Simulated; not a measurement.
# AlH3 (Fd-3m): V_H, q = −1, part 2 of 2

Aim: the structure, spin and electronic states of V_H in AlH3 (Fd-3m) with charge −1. The model is a cell of 64 host atoms with 1 H taken out.

Plane-wave PAW DFT, PBEsol; relaxation and single points of a defect supercell at fixed charge in a uniform background.

So far: The starting structure; Geometry, PBEsol.

### 3. Levels and charges at this geometry

Level of this step: plane-wave PAW DFT, PBEsol; single point of a charged defect supercell on the structure relaxed with PBEsol.

The relaxed structure is kept and the sampling changed to a 2×2×2 shifted mesh. This run also reports how far each state near the gap is spread.

The sampling is now a 2×2×2 shifted mesh.

Input file qm1.point/input.yaml:

```yaml
crystal:
  checkpoint: "../qm1.relax.run"
  host: checkpoint
total_charge: -1
basis:
  ecutwfc: 420
  xc_grid: 2
hamiltonian:
  xc: pbesol
kpoints:
  mp_grid: { grid: [2, 2, 2], shift: [0.5, 0.5, 0.5] }
scf:
  occupations: { method: fermi_dirac, width: 0.01 }
  max_iter: 80
output:
  forces: true
  eigenvalues: true
  charged_corrections:
    epsilon: 3.61
    static_epsilon: 7.73
    defect_position: [0.5, 0.696701, 0.5]
  eigenstates: { localisation: true }
  populations: true
  band_densities: [{ bands: [v1, v1] }, { bands: [c1, c1] }]
  write_density: true
  write_potential: true
  volumetric_format: npy
  elf: true
checkpoint:
  read: "../qm1.relax.run"
  write: "../qm1.point.run"
  compress: false
  write_wavefunctions: false
  write_every: 100000
```

On the command line:

```
> dft run input.yaml --threads 4 --pin off --max-ram 7536MiB --backend cpu --events-out ev --progress --plain --runs-dir out
```

Numbers of over 12 decimals in the logs are rounded to 6 here.

Output:

```text
[...]
crystal.checkpoint: the structure is that of <dir>, a `relax` run, at its step 8: its result, under pbesol at a charge of -1 e; 63 atoms read, 0 with a starting moment; crystal.structure_sha256 for this input is
[...]
Crystal: 63 atoms, lattice volume = 734.122 Å³
Basis set: ecut = 420 eV, 14363 PW (Γ), exchange–correlation on 128×128×128 points (8 copies of the dense FFT grid, shifted against one another)
Bands: 111, of which v1, the nominal top of the filled ones, is band 48 counted from 1 (47 counted from 0)
Symmetry: 1 space group operations
[...]
k-points: 4 of 8 (time reversal used)
[...]
iter 1 solved again at ethr=7.69e-6 eV; its pass at ethr=3.10e-3 eV (dr2=7.39e-3 eV) is discarded
[...]
SCF iter   6: F=-9125.112915 eV  HF=-9125.112915 eV  |F-HF|=2.06e-9  |Δ(HF+E_count)|=   2.62e-7  Δρ=1.37e-6  dr2=3.49e-8  ethr=1.04e-10  ⟨swp⟩=14.5  Hψ=2779  notcnv=0
SCF 1 converged in 6 iterations: F = -9125.112915 eV  dr2 = 3.49e-8
[...]
WARN: The input density's exchange-correlation potential varies sharply where the density is thin. Do not read a vacuum level from v_tot or v_xc, or from such a field of the output density. [...]
SCF converged after 6 iterations
Free energy (F): -9125.112915 eV
[...]
Internal energy: -9125.112915 eV  (E = F + TS)
E sigma→0 (E₀):  -9125.112915 eV
Fermi energy:    2.110447 eV
[...]
--- Forces (eV/Å), atoms counted from 1 ---
  atom   1  Al     0.00490522     0.00322691    -0.00457551
  atom   2  Al    -0.00207988    -0.00565459     0.00693346
  [... 3 atoms left out ...]
  atom   6  Al     0.07064027    -0.01963434     0.07105891
  [... 9 atoms left out ...]
  atom  16  Al    -0.02664449     0.00561961    -0.02500375
  [... 3 atoms left out ...]
  atom  20  H     -0.01599940     0.01596481    -0.02316809
  [... 3 atoms left out ...]
  atom  24  H      0.01759602     0.00148117    -0.00309235
  [... 8 atoms left out ...]
  atom  33  H     -0.02178494     0.01607472    -0.01586994
  [... 5 atoms left out ...]
  atom  39  H     -0.00365879     0.00158615     0.01640873
  [... 1 atom left out ...]
  atom  41  H     -0.02393121    -0.00859437     0.01373968
  [... 5 atoms left out ...]
  atom  47  H     -0.02231255    -0.00975420     0.01648455
  [... 9 atoms left out ...]
  atom  57  H      0.01326296    -0.00796422    -0.02470094
  [... 5 atoms left out ...]
  atom  63  H      0.01609380    -0.01034513    -0.02230363
  max |Σ_I F_I| component: 6.16e-5 eV/Å
--- Charged-cell corrections in eV (Makov–Payne, q = -1.000 e, ε = 3.610 of the electrons, 7.730 with the ions) ---
[...]
E_corr1          = +0.627283  (monopole, q²α_M/2εL)
  F Makov-Payne    = n/a  (the rows are of the electrons' constant alone; dft place-levels tells what screens the charge)
[...]
--- Band table (eV) ---
[...]
[... further k-points left out ...]
--- Löwdin populations: 63 sites ---
  site symbol       q [e]
     0     Al      2.3352
     1     Al      2.3429
  [... 3 atoms left out ...]
     5     Al      2.6264
  [... 9 atoms left out ...]
    15     Al      2.6288
  [... 3 atoms left out ...]
    19      H      1.1874
  [... 3 atoms left out ...]
    23      H      1.1862
  [... 8 atoms left out ...]
    32      H      1.1873
  [... 5 atoms left out ...]
    38      H      1.1862
  [... 1 atom left out ...]
    40      H      1.2034
  [... 5 atoms left out ...]
    46      H      1.2020
  [... 9 atoms left out ...]
    56      H      1.2034
  [... 5 atoms left out ...]
    62      H      1.2020
  spilling = 0.013256 (of n_electrons = 96.000000)
--- Band densities, each state counted as filled ---
  window                                       electrons  max residual (eV)  cut levels
  bands: [v1, v1]                               2.000000             1.3e-9           0
  bands: [c1, c1]                               2.000000             3.2e-4           0
```

The job ended after 19 s (4 threads of Arm Neoverse V1, shared host; peak memory 1.7 GiB).

Under PBEsol at a 2×2×2 shifted mesh the largest force component on this structure is 0.07 eV/Å.

From eigenstates.tsv, first k-point; energies on the run's zero. The participation number counts the atoms that a state is spread over, of 63; bands count from 0.

```tsv
spin	band	energy (eV)	occupation	participation	largest share on	share
both	42	-1.312	2.00	37.7	H60	0.05
both	43	-1.077	2.00	37.5	H22	0.05
both	44	-0.954	2.00	35.3	H62	0.05
both	45	-0.703	2.00	36.4	H30	0.07
both	46	-0.562	2.00	37.1	H24	0.04
both	47	1.000	2.00	11.1	Al6	0.19
both	48	3.224	0.00	48.7	Al13	0.04
both	49	3.229	0.00	52.2	Al8	0.05
both	50	3.293	0.00	48.0	Al16	0.04
both	51	3.548	0.00	37.6	Al5	0.05
both	52	3.635	0.00	45.9	Al9	0.04
```

Under PBEsol at the first k-point of a 2×2×2 shifted mesh, the highest filled state is spread over 11 of 63 atoms, and the lowest empty one, 2.22 eV above it, is spread over 49 of 63 atoms.

Valence electrons by atom (Löwdin), nearest atoms first, with the excess over far atoms of the same element, which can also hold differences between inequivalent host sites (the log counts sites from 0):

```tsv
atom	distance from the centre (Å)	electrons	excess
Al6	1.45	2.626	0.285
Al16	1.45	2.629	0.287
H41	2.31	1.203	-0.004
H57	2.31	1.203	-0.004
H63	2.32	1.202	-0.006
H47	2.32	1.202	-0.006
H33	2.60	1.187	-0.020
H20	2.60	1.187	-0.020
```

Smooth density of the highest filled band in the bc plane at fractional x = 0.500, through the centre, with atoms of H within 0.45 Å of it.

Ten steps, logarithmic in the rise over the least value, from '_' (0.00 Å⁻³) to '@' (0.24 Å⁻³), each cell a mean:
```
____________________________________..--==--::..__
____________________________________....::::..____
__________________________________....::::::..____
____________________..............::::----::..____
..________________..::----::......::--==--::..____
________________..::==++++==::....::--==--::..____
________________..--++**##++::____..::::::..______
________________..--==****==..::----::..__________
__________________::------..--++****++--::..______
__________......__________==**##%%%%##++--::..____
________....----::..____--++##@@@@@@%%**==--..____
________..::==++==::....--**%%@@@@@@%%##++--..____
________..::--++==..__..--**%%@@@@@@%%**++--..____
__________..::::..______..++##%%@@%%##**==::..____
____________..____..::::..::++**####**==--..______
________________..::==++++--::==++++==::..________
________________..--++**##++::............________
________________..--==****++::____..::----::..____
..______________..::--====--::....::--==--::..____
..________________....::::::......::------::..____
______________________......______..::::::::..____
____________________________________....::::..____
____________________________________..::----::..__
____________________________________..--++==::..__
```
Columns run along b (9.0 Å), rows up along c (9.0 Å). Atoms in or near the plane, at fractional coordinates: H at (0.00, 0.80), H at (0.49, 0.30), H at (0.00, 0.20), H at (0.49, 0.70), H at (0.30, 0.50), H at (0.81, 0.00), H at (0.20, 0.00), H at (0.76, 0.25), H at (0.75, 0.75).

Smooth density of the lowest empty band in the bc plane at fractional x = 0.500, through the centre, with atoms of H within 0.45 Å of it.

Values in units of 1e-3 Å⁻³, 13 rows by 16 columns, each cell a mean:
```
1.7 2.8 5.5 7.1 2.9 1.0 0.4 0.3 0.2 0.2 0.3 0.5 1.2 1.1 0.3 0.8
2.9 3.4 5.7 5.9 3.2 1.2 0.5 0.3 0.3 0.3 0.3 0.4 0.7 1.0 1.0 1.9
6.2 1.5 1.9 2.5 1.8 1.0 0.7 0.6 0.5 0.6 0.6 0.7 1.6 2.2 2.5 5.2
1.9 0.7 0.7 1.5 2.3 2.5 2.4 2.8 2.7 2.2 2.0 1.3 1.7 1.9 2.1 2.4
0.9 0.7 0.9 1.6 3.3 4.8 4.3 2.4 1.6 2.5 2.6 1.3 0.8 1.1 1.2 1.1
0.7 0.6 0.7 1.4 4.1 5.8 3.9 1.7 0.5 1.0 1.1 0.6 0.6 0.8 0.9 0.8
0.6 0.6 0.6 1.4 7.1 8.1 2.9 1.5 1.1 1.4 1.1 0.4 0.5 0.8 0.9 0.8
0.8 0.7 0.9 1.9 4.6 6.0 3.8 1.7 1.5 2.9 2.6 1.1 0.7 1.0 1.1 1.0
0.9 0.6 0.7 1.9 4.7 6.7 5.5 4.0 3.4 3.8 3.3 1.6 1.3 1.7 1.9 1.6
1.7 0.7 0.9 1.0 2.2 3.4 3.3 3.6 3.1 2.2 1.9 1.6 2.8 3.4 3.6 3.3
3.8 3.6 5.0 3.5 1.3 0.8 0.9 0.7 0.6 0.7 0.7 0.7 1.6 2.9 3.8 4.1
2.4 5.7 7.4 5.2 1.8 0.5 0.3 0.3 0.2 0.3 0.3 0.3 0.5 1.1 1.3 1.1
1.5 2.6 3.7 4.4 1.3 0.4 0.3 0.2 0.2 0.2 0.3 0.5 1.6 1.7 0.4 0.6
```
Columns run along b (9.0 Å), rows up along c (9.0 Å). Atoms in or near the plane, at fractional coordinates: H at (0.00, 0.80), H at (0.49, 0.30), H at (0.00, 0.20), H at (0.49, 0.70), H at (0.30, 0.50), H at (0.81, 0.00), H at (0.20, 0.00), H at (0.76, 0.25), H at (0.75, 0.75).

Valence density in the bc plane at fractional x = 0.500, through the centre, with atoms of H within 0.45 Å of it. It is the smooth field of the valence electrons, not physical close to the nuclei.

Ten steps, logarithmic in the rise over the least value, from '_' (0.0 e/Å³) to '@' (1.6 e/Å³), each cell a mean:
```
--==++##%%@@**==::______________..--++##@@%%**==--
====++******++--..______________..::==******++++==
****++++++++==::....____________..::--==++++++++**
%%##**++======--::......::......::--==++++==++**%%
@@%%**====++++==--::----==----::--==++**++++++**@@
%%**++==++****++======**##**==--==++####**====++##
++==----==++**++====**%%@@%%**====++**##++==--==++
::::::::--==++++==++**%%@@%%**++++++++++==--::::::
..__....::--======++++**####**++++++====--::......
________..--==++++++++++++++++++++++==--::..______
________::==**####**++====++++******++--::..______
______..::==##@@@@##++======++******++==::..______
________::==##%%%%##++======++******++--::..______
________..--++******++==++++++****++++--::..______
______....--==++++++++******++++++++==--::....____
........::--======++**##%%##**++++++++==--::......
----::::--++++++==++**%%@@%%**++==++****++--::----
**++==--==******++==++##%%##++====++####**======**
@@##++==++****++==--==++++++------++******++++**%%
@@%%**++==++++==--::::::--::::..::--==++++++++**%%
##**++++======--::..........__....::--====++++**##
++++++++++++==--..______________..::--++++++++++++
====++**####**--::______________..::==######**====
--==++##@@@@##==::______________..--++%%@@%%**==--
```
Columns run along b (9.0 Å), rows up along c (9.0 Å). Atoms in or near the plane, at fractional coordinates: H at (0.00, 0.80), H at (0.49, 0.30), H at (0.00, 0.20), H at (0.49, 0.70), H at (0.30, 0.50), H at (0.81, 0.00), H at (0.20, 0.00), H at (0.76, 0.25), H at (0.75, 0.75).

### 4. A variation

The same structure is run with another model, to see what that does to the forces and levels; the change is named below.

Input file qm1.try0/input.yaml:

```yaml
crystal:
  lattice:
    - [9.02102757, 0.0, 0.0]
    - [0.0, 9.02102757, 0.0]
    - [0.0, 0.0, 9.02102757]
  atoms:
    - { symbol: Al, position: [0.12468069, 0.37523849, 0.87475732] }
    - { symbol: Al, position: [0.12889198, 0.87410168, 0.37652974] }
[... 3 atom lines left out ...]
    - { symbol: Al, position: [0.39618375, 0.63267227, 0.39545] }
[... 9 atom lines left out ...]
    - { symbol: Al, position: [0.60446045, 0.63124201, 0.60366615] }
[... 3 atom lines left out ...]
    - { symbol: H, position: [0.49788786, 0.49205129, 0.29650176] }
[... 3 atom lines left out ...]
    - { symbol: H, position: [0.50245622, 0.49087446, 0.70309415] }
[... 8 atom lines left out ...]
    - { symbol: H, position: [0.29708875, 0.49222904, 0.49729567] }
[... 5 atom lines left out ...]
    - { symbol: H, position: [0.70380544, 0.49067963, 0.50189142] }
[... 1 atom line left out ...]
    - { symbol: H, position: [0.2558063, 0.75578993, 0.45176656] }
[... 5 atom lines left out ...]
    - { symbol: H, position: [0.7471798, 0.75247685, 0.54584596] }
[... 5 atom lines left out ...]
    - { symbol: H, position: [0.26010117, 0.56744326, 0.25959965] }
[... 1 atom line left out ...]
    - { symbol: H, position: [0.74175802, 0.56764819, 0.74108812] }
[... 1 atom line left out ...]
    - { symbol: H, position: [0.45254898, 0.75560183, 0.25493343] }
[... 5 atom lines left out ...]
    - { symbol: H, position: [0.54667618, 0.75265168, 0.74625844] }
  host:
    repeats: [1, 1, 1]
    atoms:
      - { symbol: Al, position: [0.125, 0.375, 0.875] }
      - { symbol: Al, position: [0.125, 0.875, 0.375] }
      # ... 62 more atoms of the perfect host
total_charge: -1
basis:
  ecutwfc: 420
  xc_grid: 2
hamiltonian:
  xc: pbesol
  pseudopotentials: { kind: paw, source: dft }
kpoints:
  mp_grid: { grid: [1, 1, 1], shift: [0.0, 0.0, 0.0] }
scf:
  occupations: { method: fixed }
  max_iter: 80
output:
  forces: true
  eigenvalues: true
  charged_corrections:
    epsilon: 3.61
    static_epsilon: 7.73
    defect_position: [0.5, 0.696701, 0.5]
```

Output:

```text
[...]
Warning: basis.ecutwfc = 420 eV is below the records' recommended 900 eV, and the density's cutoff is lower with it unless basis.ecutrho_ratio is high enough to keep the records' density cutoff: compare with a run at a higher cutoff
[...]
Crystal: 63 atoms, lattice volume = 734.122 Å³
Basis set: ecut = 420 eV, 14363 PW (Γ), exchange–correlation on 128×128×128 points (8 copies of the dense FFT grid, shifted against one another)
Bands: 175, of which v1, the nominal top of the filled ones, is band 112 counted from 1 (111 counted from 0)
Symmetry: 1 space group operations
[...]
k-points: 1
[...]
SCF iter   1: F=—  HF=-39389.658432 eV  |F-HF|=—  |Δ(HF+E_count)|=         —  Δρ=9.04e-2  dr2=3.82e1  ethr=3.10e-3  ⟨swp⟩=4.0  Hψ=588  notcnv=0  defer=57
[...]
SCF iter   3: F=—  HF=-39374.450372 eV  |F-HF|=—  |Δ(HF+E_count)|=    2.93e0  Δρ=4.00e-3  dr2=2.30e-1  ethr=3.10e-3  ⟨swp⟩=2.0  Hψ=174  notcnv=0  defer=12
automatic band count: iteration 3 solves 130 bands in place of 175: the levels show a gap, and the empty bands left out lie too high to hold charge; the band table lists the bands solved (type scf.n_extra_bands for more)
SCF iter   4: F=—  HF=-39374.557582 eV  |F-HF|=—  |Δ(HF+E_count)|=   1.07e-1  Δρ=1.35e-3  dr2=2.55e-2  ethr=1.03e-4  ⟨swp⟩=2.0  Hψ=193  notcnv=0  defer=16
[...]
SCF iter   9: F=-39374.610175 eV  HF=-39374.610175 eV  |F-HF|=6.51e-8  |Δ(HF+E_count)|=   9.57e-7  Δρ=8.78e-7  dr2=8.73e-9  ethr=4.46e-11  ⟨swp⟩=17.0  Hψ=670  notcnv=0
SCF 1 converged in 9 iterations: F = -39374.610175 eV  dr2 = 8.73e-9
[...]
SCF converged after 9 iterations
Free energy (F): -39374.610175 eV
[...]
Internal energy: -39374.610175 eV  (E = F + TS)
E sigma→0 (E₀):  -39374.610175 eV
Fermi energy:    1.973058 eV
[...]
--- Forces (eV/Å), atoms counted from 1 ---
  atom   1  Al     0.04111416    -0.01445579    -0.04618204
  atom   2  Al     0.03935299     0.00073976     0.04077043
  [... 3 atoms left out ...]
  atom   6  Al     0.15519299    -0.12421023     0.15567034
  [... 9 atoms left out ...]
  atom  16  Al    -0.11464207    -0.09799354    -0.11294687
  [... 3 atoms left out ...]
  atom  20  H      0.07921787    -0.06521528     0.01117311
  [... 3 atoms left out ...]
  atom  24  H     -0.07054875    -0.06857400    -0.03697845
  [... 8 atoms left out ...]
  atom  33  H      0.01261310    -0.06511757     0.07934948
  [... 5 atoms left out ...]
  atom  39  H     -0.03751203    -0.06848503    -0.07156423
  [... 1 atom left out ...]
  atom  41  H     -0.07816111     0.08822818    -0.06020098
  [... 5 atoms left out ...]
  atom  47  H      0.03416442     0.08014466     0.09015179
  [... 9 atoms left out ...]
  atom  57  H     -0.06052006     0.08852455    -0.07890930
  [... 5 atoms left out ...]
  atom  63  H      0.08981735     0.07977934     0.03423003
  max |Σ_I F_I| component: 5.32e-5 eV/Å
[...]
E_corr1          = +0.627283  (monopole, q²α_M/2εL)
[...]
--- Band table (eV) ---
[...]
```

Run time: 3.6 s. Hardware: 4 threads; peak memory 0.69 GiB.

The change under test: kpoints.mp_grid.shift = [0.0, 0.0, 0.0] (was [0.25, 0.25, 0.25]) and hamiltonian.pseudopotentials = {"kind": "paw", "source": "dft"}. Keys that steer the run, such as step limits, occupations and the start, can differ too, as the input shows.

With another functional, other potentials or another cell content the total energies don't compare. The largest force component is 0.156 eV/Å, against 0.003 at the end of the first run.

### 5. What came out

| Quantity | Value |
| --- | --- |
| charge | −1 |
| total moment | none, the run has no spin polarisation |
| energy gained in the first finished relaxation of this state as set up | 1.37 eV, from the randomly displaced start |
| largest displacement from the ideal sites | 0.28 Å |
| atoms nearest to the centre | Al 1.45, Al 1.45, H 2.31, H 2.31, H 2.32, H 2.32 Å |
| correction by place-levels, image charge and alignment (PBEsol) | 0.22 eV |
| highest filled state at the first k-point | spread over 11 of 63 atoms |
| lowest empty state at the first k-point | 2.22 eV above it, spread over 49 of 63 atoms |

**Reading.** At charge −1 the cell relaxes by 1.37 eV from its start (a figure that depends in part on that start) in its first finished relaxation; after the last one (PBEsol) atoms stand up to 0.28 Å from the ideal sites; at the first k-point the highest filled state is spread over 11 of 63 atoms and the lowest empty one lies 2.22 eV above it. place-levels (PBEsol) holds charge −1 at 0 μB, and puts (0/−1) at 1.71 eV (no change of the lowest state) above the valence top, with a gap of 2.94 eV. The energy fell by 1.368 eV from the randomly displaced start; against the sites as typed, Al6 ends farthest off, by 0.28 Å, once the mean shift is taken out. Against a neutral run at the same places, place-levels reads the difference in charge as narrow (1.48 Å where it is widest against the cell, wide from 1.56 Å); the carrier so read can be that of either run. Limits: PBEsol makes the gap too small and tends to spread out bound carriers.

[Logs are printed without paths, hosts, clocks, repeated set-up lines and the standing remarks that a program may print on its own settings, such as how far it seeks lower states.]

[Hosts, paths, dates, database ids (printed as entryN), source tags and the programs' standing remarks are cut or masked in the printed files.]

[A defect's name tells the site on which it was built; relaxed atoms can leave that site.]

[For some hosts the program warned that the k-mesh of the response run may be too coarse for force constants and the static dielectric constant; such warnings are not shown here.]
